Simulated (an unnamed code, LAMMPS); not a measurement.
# Force difference against the radius of support functions in amorphous polycarbonate of ethylene (as short chains C26O24H38) at 300 K (176 atoms)

Density of this cell: 1.21 g/cm³. The cell holds 176 atoms: 52 C, 48 O and 76 H. Cell: a = 12.616 Å, b = 12.616 Å, c = 12.616 Å, α = 90.0°, β = 90.0°, γ = 90.0°. 2 polycarbonate of ethylene chains of 8 units with methyl end groups placed at random, at 1.22 g/cm³; overlaps pushed apart, then 20 ps at 800 K with MMFF94 bonds, angles, torsions, charges and radii (Halgren, J. Comput. Chem. 17, 490 (1996)) in harmonic and 12-6 forms. Snapshot after 30 ps at 300 K and fixed volume.

Calculated with the unnamed code: Kohn-Sham DFT, PBE+D4, PAW (set soft_2), localised support functions (medium), with the radius typed; the reference is Kohn-Sham DFT, PBE+D4, PAW (set soft_2), plane waves, cutoff 750 eV, Γ point, fixed occupations, with an r.m.s. force component of 0.890 eV/Å.

| radius (Å) | r.m.s. force difference (meV/Å) | time |
| --- | --- | --- |
| 3.37 | 1.048 | 39 s |
| 3.65 | 1.002 | 50 s |
| 3.89 | 0.985 | 57 s |
| 4.17 | ? | ? |
| 4.69 | 0.969 | 89 s |
| 5.21 | 0.963 | 2.1 min |

**Question.** Fit a power law of the radius to the rows given and interpolate to the withheld row.

**Working.**

A power law y = A x^b is a line in u = ln x and v = ln y.

| u = ln x | v = ln y |
| --- | --- |
| 1.21491 | 0.0468836 |
| 1.29473 | 0.00199800 |
| 1.35841 | -0.0151136 |
| 1.54543 | -0.0314907 |
| 1.65058 | -0.0377019 |

With n = 5: mean u = 1.41281, mean v = -0.00708492, Σ(u − ū)² = 0.13019, Σ(u − ū)(v − v̄) = -0.021833. Slope b = -0.021833 / 0.13019 = -0.16770; intercept a = v̄ − b ū = 0.22984.

At the withheld row u = 1.428, v = a + b u = -0.009618, and y = exp(v).

Prediction at 4.17: 0.9904 meV/Å. The run gave 0.974 meV/Å, so the fit is high by 0.016 meV/Å (1.7 % of the value).

The fitted exponent is -0.17. Between neighbouring rows, the withheld one included, the exponents are -0.56, -0.27, -0.16, -0.044 and -0.059, so one power law doesn't hold over the range: the values level off at a floor. Among the rows given, the largest relative miss of the fit is at 3.37, by 0.022 meV/Å (2.1 %).

Limits: The difference holds the reference's own basis error, which sets a floor under it.

Measured cost of this study's runs, whether or not they are used above (unnamed code, SCF, H19C13O12, 176 atoms, k-mesh 1×1×1), all on 8 threads of AMD EPYC 9R45 (Zen 5), shared host:

| level | cutoff | runs | wall time |
| --- | --- | --- | --- |
| PBE+D4 | 750 eV | 1 | 11 s |
| PBE+D4, medium-accuracy support functions | 464 eV | 6 | 39 s to 2.1 min each |

[Hosts, paths, dates, database ids (printed as entryN), source tags and the programs' standing remarks are cut or masked in the printed files.]

[The MMFF94 radii named for the starting cell were scaled by 0.96; in molecules described by MMFF94, hydrogen bound to N, O or S took a small fixed 12-6 site in their place.]
